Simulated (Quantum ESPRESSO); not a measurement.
# Iridium: vibrational entropy S against temperature, fitted and tested on a withheld row

The database entry behind the starting cell differs from later determinations by our own check (0.1 to 0.3 % short, probably kX units), so it need not match the best structure at ambient conditions.

System: Iridium, 1 Ir in the cell, space group Fm-3m. Cell as run: a = 2.736, b = 2.736, c = 2.736 Å, angles 60.0, 60.0, 60.0°, 1 atoms. From the study “Iridium (Fm-3m): phonons and their coupling to the electrons”.

Method: DFT PBE, scalar-relativistic, plane waves, PseudoDojo norm-conserving pseudopotentials (Quantum ESPRESSO 7.5). Settings shared by all rows: cutoff 68 Ry, 16×16×16 k-mesh, Marzari-Vanderbilt occupations, smearing width 0.02 Ry, 4×4×4 q-mesh, acoustic sum rule “crystal”, DOS mesh 20×20×20. These are harmonic frequencies at zero temperature: anharmonic shifts and linewidths and thermal expansion are left out. Spin-orbit coupling is left out, which can matter for the heavy elements here.

Harmonic thermodynamic functions per atom, summed over the density of states scaled to three modes an atom; melting is ignored.

Results; the value marked ? is withheld:

| temperature (K) | vibrational entropy S (J/mol-atom/K) |
| --- | --- |
| 0 | 0.00 |
| 50 | 3.20 |
| 100 | 12.58 |
| 200 | 27.11 |
| 300 | ? |
| 400 | 43.64 |
| 500 | 49.11 |
| 600 | 53.60 |
| 700 | 57.42 |
| 800 | 60.73 |
| 900 | 63.65 |
| 1000 | 66.27 |

Fit the rows given and predict the vibrational entropy S at temperature = 300 K.

**Law.** At high temperature the harmonic entropy is S = 3R [ln(T/θ₀) + 1] + b/T², with kθ₀ the geometric mean of ħω, so S − 3R ln T is a straight line in 1/T² (3R = 24.943 J/(mol K), T in K). Only rows from 300 K up are used. In symbols, S − 3R ln T = c0 + c1 (10⁴/T²), with vibrational entropy S in J/mol-atom/K.

**Fit.** Least squares on 7 rows: the means are 0.026951 for 10⁴/T² and -105.96 for S − 3R ln T; the sums about the means are Sxx = 0.00210642 and Sxy = 0.00904371. So c1 = Sxy/Sxx = 4.2934 and c0 = -105.96 − c1 × 0.026951 = -106.076.

| temperature (K) | 10⁴/T² | S − 3R ln T | computed | fit | computed − fit |
| --- | --- | --- | --- | --- | --- |
| 400 | 0.0625 | -105.8075 | 43.64 | 43.640 | 0.000 |
| 500 | 0.04 | -105.9035 | 49.11 | 49.109 | 0.001 |
| 600 | 0.027778 | -105.9612 | 53.60 | 53.604 | -0.004 |
| 700 | 0.020408 | -105.9862 | 57.42 | 57.418 | 0.002 |
| 800 | 0.015625 | -106.0069 | 60.73 | 60.728 | 0.002 |
| 900 | 0.012346 | -106.0249 | 63.65 | 63.652 | -0.002 |
| 1000 | 0.01 | -106.0329 | 66.27 | 66.270 | 0.000 |

The intercept is 3R (1 − ln θ₀), so θ₀ = exp(1 − c0/3R) = 191 K, or 133 cm⁻¹.

**Prediction.** At temperature = 300 K, 10⁴/T² = 0.11111, the fit gives S − 3R ln T = -105.5990, so the law predicts 36.673 J/mol-atom/K. The computed value is 36.66 J/mol-atom/K, 0.013 below the prediction (under 0.1 % of it). The row lies beyond the fitted rows, so this is an extrapolation.

Measured cost of this study's runs, whether or not they are used above (PBE, Ir, 1 atom, k-mesh 16×16×16, cutoff 68 Ry, q-mesh 4×4×4), on shared hosts:

| program | run | hardware | wall time |
| --- | --- | --- | --- |
| Quantum ESPRESSO's ph.x | phonons by linear response | 4 MPI ranks of Arm Neoverse V2 | 57 min |
| Quantum ESPRESSO's matdyn.x | phonon density of states, Eliashberg function | 1 thread of Arm Neoverse V2 | 23 s |

Each time is that of one step. Some steps read the files of earlier runs, which need not all be listed here.

[Hosts, paths, dates, database ids (printed as entryN), source tags and the programs' standing remarks are cut or masked in the printed files.]
